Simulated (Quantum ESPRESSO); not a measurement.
# Fe2B: parallel and opposed starts

Aim: find out which collinear order of Fe2B costs least.

Method: PBE; plane waves with GBRV 1.5 PBE potentials, no spin-orbit coupling, in Quantum ESPRESSO 7.5.

The experiments to compare with:

“Structural transformation and magnetic properties of (Fe0.7Co0.3)2B alloys doped with 5d elements: A combined first-principles and experimental study” (2021, arxiv:2104.13724) quotes from earlier work for Fe2B, tetragonal CuAl2-type (quoted from earlier experiment): moment (total moment per 3d atom) about 1.9 μB [rounded literature value quoted in introduction; per 3d atom, temperature not stated].

The database entry behind the starting cell differs from later determinations by our own check (0.1 to 0.3 % short, probably kX units), so it need not match the best structure at ambient conditions.

### 1. The structure

It takes space group I4/mcm (No. 140, tetragonal). The conventional cell has a = 5.099 Å, b = 5.099 Å, c = 4.240 Å, α = 90.00°, β = 90.00°, γ = 90.00°. Nearest to Fe lie 4 B at 2.18 Å and 3 Fe at 2.41 to 2.43 Å. Nearest to B lie 2 B at 2.12 Å and 8 Fe at 2.18 Å. Farther neighbours are not listed.

The cell comes from the Crystallography Open Database.

### 2. Start 1: ferro ++++

The signs are those of the starting moments on the seeded atoms, the atoms that are given a moment.

The input, pw.in:

```
&CONTROL
  calculation = 'scf'
  prefix = 'pwscf'
  outdir = './tmp'
  pseudo_dir = './pseudo'
  disk_io = 'nowf'
/
&SYSTEM
  ibrav = 0
  celldm(1) = 8
  nat = 6
  ntyp = 2
  ecutwfc = 40
  ecutrho = 280
  nbnd = 52
  occupations = 'smearing'
  smearing = 'fd'
  degauss = 0.00734986
  nspin = 2
  starting_magnetization(1) = 0.175
  starting_magnetization(2) = 0
/
&ELECTRONS
  conv_thr = 1.2d-08
  electron_maxstep = 150
  mixing_beta = 0.3
/
ATOMIC_SPECIES
Fe     55.8450 fe_pbe_v1.5.uspp.F.UPF
B      10.8100 b_pbe_v1.4.uspp.F.UPF
CELL_PARAMETERS alat
  -0.6022320943417    0.6022320943417    0.5007774230258
   0.6022320943417   -0.6022320943417    0.5007774230258
   0.6022320943417    0.6022320943417   -0.5007774230258
ATOMIC_POSITIONS crystal
Fe      0.1670000000    0.6670000000    0.8340000000
Fe      0.3330000000    0.1670000000    0.5000000000
Fe      0.8330000000    0.3330000000    0.1660000000
Fe      0.6670000000    0.8330000000    0.5000000000
B       0.7500000000    0.7500000000    0.0000000000
B       0.2500000000    0.2500000000    0.0000000000
K_POINTS automatic
12 12 12 0 0 0
```

Started as:

```console
$ OMP_NUM_THREADS=1 mpirun -n 4 pw.x -nk 4 -in pw.in > pw.out
```

The log of the run:

```text
Program PWSCF v.7.5 starts

     Message from routine setup:
     using ibrav=0 with symmetry is DISCOURAGED, use correct ibrav instead

     K-points division:     npool     =       4
     Subspace diagonalization in iterative solution of the eigenvalue problem:

     G-vector sticks info
     --------------------
     sticks:   dense  smooth     PW     G-vecs:    dense   smooth      PW
     Sum        1221     687    249                29397    12681    2693

     Using Slab Decomposition

     bravais-lattice index     =            0
     lattice parameter (alat)  =       8.0000  a.u.
     unit-cell volume          =     371.9654 (a.u.)^3
     number of atoms/cell      =            6
     number of atomic types    =            2
     number of electrons       =        70.00
     number of Kohn-Sham states=           52
     kinetic-energy cutoff     =      40.0000  Ry
     charge density cutoff     =     280.0000  Ry
     scf convergence threshold =      1.2E-08
     mixing beta               =       0.3000
     number of iterations used =            8  plain     mixing
     Exchange-correlation=  SLA  PW   PBX  PBC
                           (   1   4   3   4   0   0   0)

     celldm(1)=   8.000000  celldm(2)=   0.000000  celldm(3)=   0.000000
     celldm(4)=   0.000000  celldm(5)=   0.000000  celldm(6)=   0.000000

     crystal axes: (cart. coord. in units of alat)
               a(1) = (  -0.602232   0.602232   0.500777 )
               a(2) = (   0.602232  -0.602232   0.500777 )
               a(3) = (   0.602232   0.602232  -0.500777 )

     reciprocal axes: (cart. coord. in units 2 pi/alat)
               b(1) = (  0.000000  0.830245  0.998448 )
               b(2) = (  0.830245  0.000000  0.998448 )
               b(3) = (  0.830245  0.830245  0.000000 )

     PseudoPot. # 1 for Fe read from file:
     fe_pbe_v1.5.uspp.F.UPF
     Pseudo is Ultrasoft + core correction, Zval = 16.0
     Generated by new atomic code, or converted to UPF format
     Using radial grid of  861 points,  6 beta functions with:
                l(1) =   0
                l(2) =   0
                l(3) =   1
                l(4) =   1
                l(5) =   2
                l(6) =   2
     Q(r) pseudized with  8 coefficients,  rinner =    1.000   1.000   1.000
                                                       1.000   1.000

     PseudoPot. # 2 for B  read from file:
     b_pbe_v1.4.uspp.F.UPF
     Pseudo is Ultrasoft + core correction, Zval =  3.0
     Generated by new atomic code, or converted to UPF format
     Using radial grid of  781 points,  4 beta functions with:
                l(1) =   0
                l(2) =   0
                l(3) =   1
                l(4) =   1
     Q(r) pseudized with  8 coefficients,  rinner =    1.100   1.100   1.100

     atomic species   valence    mass     pseudopotential
     Fe               16.00    55.84500     Fe( 1.00)
     B                 3.00    10.81000     B ( 1.00)

     Starting magnetic structure
     atomic species   magnetization
     Fe              0.175
     B               0.000

     16 Sym. Ops., with inversion, found ( 8 have fractional translation)

   Cartesian axes

     site n.     atom                  positions (alat units)
         1        Fe     tau(   1) = (   0.8033776   0.2011455   0.0000000  )
         2        Fe     tau(   2) = (   0.2011455   0.4010866   0.0000000  )
         3        Fe     tau(   3) = (  -0.2011455   0.4010866   0.5007774  )
         4        Fe     tau(   4) = (   0.4010866   0.2011455   0.5007774  )
         5        B      tau(   5) = (  -0.0000000   0.0000000   0.7511661  )
         6        B      tau(   6) = (   0.0000000   0.0000000   0.2503887  )

     number of k points=   163  Fermi-Dirac smearing, width (Ry)=  0.0073

     Number of k-points >= 100: set verbosity='high' to print them.

     Dense  grid:    29397 G-vectors     FFT dimensions: (  48,  48,  45)

     Smooth grid:    12681 G-vectors     FFT dimensions: (  32,  32,  32)

     Check: negative core charge=   -0.000056
     Generating pointlists ...
     new r_m :   0.2120 (alat units)  1.6956 (a.u.) for type    1
     new r_m :   0.2066 (alat units)  1.6526 (a.u.) for type    2

     Initial potential from superposition of free atoms

     starting charge      65.9994, renormalised to      70.0000
     Starting wfcs are   60 randomized atomic wfcs

     Self-consistent Calculation

     iteration #  1     ecut=    40.00 Ry     beta= 0.30
     Davidson diagonalization with overlap
     ethr =  1.00E-02,  avg # of iterations =  2.4

     total energy              =   -1011.46955066 Ry
     estimated scf accuracy    <      11.23935027 Ry

     total magnetization       =     6.64 Bohr mag/cell
     absolute magnetization    =     7.04 Bohr mag/cell

     iteration #  2     ecut=    40.00 Ry     beta= 0.30
     Davidson diagonalization with overlap
     ethr =  1.00E-02,  avg # of iterations =  2.0

     total energy              =   -1013.94954504 Ry
     estimated scf accuracy    <       2.32501986 Ry

     total magnetization       =     7.48 Bohr mag/cell
     absolute magnetization    =     8.19 Bohr mag/cell

     iteration #  3     ecut=    40.00 Ry     beta= 0.30
     Davidson diagonalization with overlap
     ethr =  3.32E-03,  avg # of iterations =  1.1

     total energy              =   -1014.29692208 Ry
     estimated scf accuracy    <       0.05645458 Ry

     total magnetization       =     8.03 Bohr mag/cell
     absolute magnetization    =     8.69 Bohr mag/cell

     [... further iterations left out ...]

     iteration # 10     ecut=    40.00 Ry     beta= 0.30
     Davidson diagonalization with overlap
     ethr =  1.39E-09,  avg # of iterations =  2.0

     total energy              =   -1014.31530907 Ry
     estimated scf accuracy    <       0.00000174 Ry

     total magnetization       =     7.75 Bohr mag/cell
     absolute magnetization    =     8.69 Bohr mag/cell

     iteration # 11     ecut=    40.00 Ry     beta= 0.30
     Davidson diagonalization with overlap
     ethr =  1.39E-09,  avg # of iterations =  1.5

     total energy              =   -1014.31530967 Ry
     estimated scf accuracy    <       0.00000007 Ry

     total magnetization       =     7.74 Bohr mag/cell
     absolute magnetization    =     8.69 Bohr mag/cell

     iteration # 12     ecut=    40.00 Ry     beta= 0.30
     Davidson diagonalization with overlap
     ethr =  9.46E-11,  avg # of iterations =  2.0

     total energy              =   -1014.31530975 Ry
     estimated scf accuracy    <       0.00000001 Ry

     total magnetization       =     7.74 Bohr mag/cell
     absolute magnetization    =     8.68 Bohr mag/cell

     iteration # 13     ecut=    40.00 Ry     beta= 0.30
     Davidson diagonalization with overlap
     ethr =  2.02E-11,  avg # of iterations =  2.5

     Magnetic moment per site  (integrated on atomic sphere of radius R)
     atom   1 (R=0.212)  charge= 13.7523  magn=  1.9934
     atom   2 (R=0.212)  charge= 13.7523  magn=  1.9934
     atom   3 (R=0.212)  charge= 13.7523  magn=  1.9934
     atom   4 (R=0.212)  charge= 13.7523  magn=  1.9934
     atom   5 (R=0.207)  charge=  2.0579  magn= -0.1298
     atom   6 (R=0.207)  charge=  2.0579  magn= -0.1298

     End of self-consistent calculation

     Number of k-points >= 100: set verbosity='high' to print the bands.

     the Fermi energy is    18.0916 ev

!    total energy              =   -1014.31530980 Ry
     estimated scf accuracy    <          2.7E-09 Ry
     smearing contrib. (-TS)   =      -0.01072036 Ry
     internal energy E=F+TS    =   -1014.30458944 Ry

     The total energy is F=E-TS. E is the sum of the following terms:
     one-electron contribution =    -484.42614890 Ry
     hartree contribution      =     284.87526641 Ry
     xc contribution           =    -122.91065513 Ry
     ewald contribution        =    -691.84305182 Ry

     total magnetization       =     7.74 Bohr mag/cell
     absolute magnetization    =     8.68 Bohr mag/cell

     convergence has been achieved in  13 iterations

=------------------------------------------------------------------------------=
   JOB DONE.
=------------------------------------------------------------------------------=
```

Wall time 1.8 min (4 MPI ranks of Arm Neoverse V2, shared host); peak memory 0.76 GiB; 7.1 min of CPU time.

Spin moment in the atom's sphere by atom:

```
atom  spin moment in the atom's sphere (μB)
 Fe1                                   1.99
 Fe2                                   1.99
 Fe3                                   1.99
 Fe4                                   1.99
  B5                                  -0.13
  B6                                  -0.13
```

Numbers from this step:

```
smearing term TS       : 0.1459 eV
magnetization          : 7.739 μB
absolute magnetization : 8.681 μB
final state            : ferromagnetic
```

### 3. Run 2, typed as antiferro +−+−

The input, pw.in:

```
&CONTROL
  calculation = 'scf'
  prefix = 'pwscf'
  outdir = './tmp'
  pseudo_dir = './pseudo'
  disk_io = 'nowf'
/
&SYSTEM
  ibrav = 0
  celldm(1) = 8
  nat = 6
  ntyp = 3
  ecutwfc = 40
  ecutrho = 280
  nbnd = 46
  occupations = 'smearing'
  smearing = 'fd'
  degauss = 0.00734986
  nspin = 2
  starting_magnetization(1) = 0.175
  starting_magnetization(2) = -0.175
  starting_magnetization(3) = 0
/
&ELECTRONS
  conv_thr = 1.2d-08
  electron_maxstep = 150
  mixing_beta = 0.3
/
ATOMIC_SPECIES
Fe1    55.8450 fe_pbe_v1.5.uspp.F.UPF
Fe2    55.8450 fe_pbe_v1.5.uspp.F.UPF
B      10.8100 b_pbe_v1.4.uspp.F.UPF
CELL_PARAMETERS alat
  -0.6022320943417    0.6022320943417    0.5007774230258
   0.6022320943417   -0.6022320943417    0.5007774230258
   0.6022320943417    0.6022320943417   -0.5007774230258
ATOMIC_POSITIONS crystal
Fe1     0.1670000000    0.6670000000    0.8340000000
Fe2     0.3330000000    0.1670000000    0.5000000000
Fe1     0.8330000000    0.3330000000    0.1660000000
Fe2     0.6670000000    0.8330000000    0.5000000000
B       0.7500000000    0.7500000000    0.0000000000
B       0.2500000000    0.2500000000    0.0000000000
K_POINTS automatic
12 12 12 0 0 0
```

The log of the run:

```text
[banner, memory and clock lines left out]
Program PWSCF v.7.5 starts

     Message from routine setup:
     using ibrav=0 with symmetry is DISCOURAGED, use correct ibrav instead

     bravais-lattice index     =            0
     lattice parameter (alat)  =       8.0000  a.u.
     unit-cell volume          =     371.9654 (a.u.)^3
     number of atoms/cell      =            6
     number of atomic types    =            3
     number of electrons       =        70.00
     number of Kohn-Sham states=           46
     kinetic-energy cutoff     =      40.0000  Ry
     charge density cutoff     =     280.0000  Ry
     scf convergence threshold =      1.2E-08
     mixing beta               =       0.3000
     number of iterations used =            8  plain     mixing
     Exchange-correlation=  SLA  PW   PBX  PBC
                           (   1   4   3   4   0   0   0)

     celldm(1)=   8.000000  celldm(2)=   0.000000  celldm(3)=   0.000000
     celldm(4)=   0.000000  celldm(5)=   0.000000  celldm(6)=   0.000000

     crystal axes: (cart. coord. in units of alat)
               a(1) = (  -0.602232   0.602232   0.500777 )
               a(2) = (   0.602232  -0.602232   0.500777 )
               a(3) = (   0.602232   0.602232  -0.500777 )

     reciprocal axes: (cart. coord. in units 2 pi/alat)
               b(1) = (  0.000000  0.830245  0.998448 )
               b(2) = (  0.830245  0.000000  0.998448 )
               b(3) = (  0.830245  0.830245  0.000000 )

     PseudoPot. # 1 for Fe read from file:
     fe_pbe_v1.5.uspp.F.UPF
     Pseudo is Ultrasoft + core correction, Zval = 16.0

     PseudoPot. # 2 for Fe read from file:
     fe_pbe_v1.5.uspp.F.UPF
     Pseudo is Ultrasoft + core correction, Zval = 16.0

     PseudoPot. # 3 for B  read from file:
     b_pbe_v1.4.uspp.F.UPF
     Pseudo is Ultrasoft + core correction, Zval =  3.0

     atomic species   valence    mass     pseudopotential
     Fe1              16.00    55.84500     Fe( 1.00)
     Fe2              16.00    55.84500     Fe( 1.00)
     B                 3.00    10.81000     B ( 1.00)

     Starting magnetic structure
     atomic species   magnetization
     Fe1             0.175
     Fe2            -0.175
     B               0.000

      8 Sym. Ops., with inversion, found ( 4 have fractional translation)

   Cartesian axes

     site n.     atom                  positions (alat units)
         1        Fe1    tau(   1) = (   0.8033776   0.2011455   0.0000000  )
         2        Fe2    tau(   2) = (   0.2011455   0.4010866   0.0000000  )
         3        Fe1    tau(   3) = (  -0.2011455   0.4010866   0.5007774  )
         4        Fe2    tau(   4) = (   0.4010866   0.2011455   0.5007774  )
         5        B      tau(   5) = (  -0.0000000   0.0000000   0.7511661  )
         6        B      tau(   6) = (   0.0000000   0.0000000   0.2503887  )

     number of k points=   280  Fermi-Dirac smearing, width (Ry)=  0.0073

     Number of k-points >= 100: set verbosity='high' to print them.

     Dense  grid:    29397 G-vectors     FFT dimensions: (  48,  48,  45)

     Smooth grid:    12681 G-vectors     FFT dimensions: (  32,  32,  32)

     Check: negative core charge=   -0.000056
     Generating pointlists ...
     new r_m :   0.2120 (alat units)  1.6956 (a.u.) for type    1
     new r_m :   0.2120 (alat units)  1.6956 (a.u.) for type    2
     new r_m :   0.2066 (alat units)  1.6526 (a.u.) for type    3

     Initial potential from superposition of free atoms

     starting charge      65.9994, renormalised to      70.0000
     Starting wfcs are   60 randomized atomic wfcs

     Self-consistent Calculation

     iteration #  1     ecut=    40.00 Ry     beta= 0.30
     Davidson diagonalization with overlap
     ethr =  1.00E-02,  avg # of iterations =  2.0

     total energy              =   -1011.43221988 Ry
     estimated scf accuracy    <      11.26900441 Ry

     total magnetization       =    -0.00 Bohr mag/cell
     absolute magnetization    =     7.06 Bohr mag/cell

     iteration #  2     ecut=    40.00 Ry     beta= 0.30
     Davidson diagonalization with overlap
     ethr =  1.00E-02,  avg # of iterations =  2.7

     total energy              =   -1013.93256243 Ry
     estimated scf accuracy    <       2.16674232 Ry

     total magnetization       =     0.00 Bohr mag/cell
     absolute magnetization    =     7.77 Bohr mag/cell

     [... further iterations left out ...]

     iteration # 14     ecut=    40.00 Ry     beta= 0.30
     Davidson diagonalization with overlap
     ethr =  8.84E-10,  avg # of iterations =  1.6

     total energy              =   -1014.26683541 Ry
     estimated scf accuracy    <       0.00000003 Ry

     total magnetization       =     0.00 Bohr mag/cell
     absolute magnetization    =     6.94 Bohr mag/cell

     iteration # 15     ecut=    40.00 Ry     beta= 0.30
     Davidson diagonalization with overlap
     ethr =  4.70E-11,  avg # of iterations =  2.1

     Magnetic moment per site  (integrated on atomic sphere of radius R)
     atom   1 (R=0.212)  charge= 13.7537  magn=  1.5994
     atom   2 (R=0.212)  charge= 13.7538  magn= -1.5994
     atom   3 (R=0.212)  charge= 13.7537  magn=  1.5994
     atom   4 (R=0.212)  charge= 13.7538  magn= -1.5994
     atom   5 (R=0.207)  charge=  2.0570  magn= -0.0000
     atom   6 (R=0.207)  charge=  2.0570  magn= -0.0000

     End of self-consistent calculation

     Number of k-points >= 100: set verbosity='high' to print the bands.

     the Fermi energy is    18.0912 ev

!    total energy              =   -1014.26683545 Ry
     estimated scf accuracy    <          4.5E-09 Ry
     smearing contrib. (-TS)   =      -0.01623088 Ry
     internal energy E=F+TS    =   -1014.25060457 Ry

     The total energy is F=E-TS. E is the sum of the following terms:
     one-electron contribution =    -484.37204192 Ry
     hartree contribution      =     284.72283998 Ry
     xc contribution           =    -122.75835082 Ry
     ewald contribution        =    -691.84305182 Ry

     total magnetization       =     0.00 Bohr mag/cell
     absolute magnetization    =     6.94 Bohr mag/cell

     convergence has been achieved in  15 iterations
```

It took 3 min on 4 MPI ranks; peak memory 0.99 GiB.

Spin moment in the atom's sphere by atom:

```
atom  spin moment in the atom's sphere (μB)
 Fe1                                   1.60
 Fe2                                  -1.60
 Fe3                                   1.60
 Fe4                                  -1.60
  B5                                   0.00
  B6                                   0.00
```

Read from the output:

| Property | Result |
| --- | --- |
| smearing term TS | 0.2208 eV |
| magnetization | 0 μB |
| absolute magnetization | 6.94 μB |
| final state | antiferromagnetic |

### 4. Start 3: antiferro ++−−

pw.in, as its differences from that of step 3:

```diff
@@ -38,4 +38,4 @@
 Fe1     0.1670000000    0.6670000000    0.8340000000
-Fe2     0.3330000000    0.1670000000    0.5000000000
-Fe1     0.8330000000    0.3330000000    0.1660000000
+Fe1     0.3330000000    0.1670000000    0.5000000000
+Fe2     0.8330000000    0.3330000000    0.1660000000
 Fe2     0.6670000000    0.8330000000    0.5000000000
```

The log of the run:

```text
     [... lines left out ...]
Program PWSCF v.7.5 starts
     [... lines left out ...]
     number of atoms/cell      =            6
     [... lines left out ...]
     number of electrons       =        70.00
     number of Kohn-Sham states=           46
     kinetic-energy cutoff     =      40.0000  Ry
     charge density cutoff     =     280.0000  Ry
     scf convergence threshold =      1.2E-08
     [... lines left out ...]
      4 Sym. Ops. (no inversion) found ( 2 have fractional translation)
     [... lines left out ...]
     number of k points=   280  Fermi-Dirac smearing, width (Ry)=  0.0073
     [... lines left out ...]
     iteration # 23     ecut=    40.00 Ry     beta= 0.30
     [... lines left out ...]
     Magnetic moment per site  (integrated on atomic sphere of radius R)
     atom   1 (R=0.212)  charge= 13.7554  magn=  1.1368
     atom   2 (R=0.212)  charge= 13.7554  magn=  1.1367
     atom   3 (R=0.212)  charge= 13.7554  magn= -1.1369
     atom   4 (R=0.212)  charge= 13.7554  magn= -1.1369
     atom   5 (R=0.207)  charge=  2.0462  magn=  0.0000
     atom   6 (R=0.207)  charge=  2.0462  magn=  0.0000
     [... lines left out ...]
     the Fermi energy is    18.0690 ev
!    total energy              =   -1014.25088142 Ry
     estimated scf accuracy    <          2.0E-09 Ry
     smearing contrib. (-TS)   =      -0.02440116 Ry
     [... lines left out ...]
     total magnetization       =    -0.00 Bohr mag/cell
     absolute magnetization    =     4.95 Bohr mag/cell
     convergence has been achieved in  23 iterations
```

The job ended after 4.6 min (4 MPI ranks; peak memory 0.99 GiB; 18 min of CPU time).

Spin moment in the atom's sphere by atom:

```
atom  spin moment in the atom's sphere (μB)
 Fe1                                   1.14
 Fe2                                   1.14
 Fe3                                  -1.14
 Fe4                                  -1.14
  B5                                   0.00
  B6                                   0.00
```

Numbers from this step:

```
smearing term TS       : 0.3320 eV
magnetization          : 0 μB
absolute magnetization : 4.948 μB
final state            : antiferromagnetic
```

(Continued in part 2 of 2.)

[Logs and program files are shortened in this print: banners, set-up blocks, solver, clock and traceback lines can be left out without a mark of their own.]

[Logs are printed without paths, hosts, clocks, repeated set-up lines and the standing remarks that a program may print on its own settings, such as how far it seeks lower states.]

[Hosts, paths, dates, database ids (printed as entryN), source tags and the programs' standing remarks are cut or masked in the printed files.]

[Where a cell is said to come from a database of computed structures, the database is the Materials Project.]
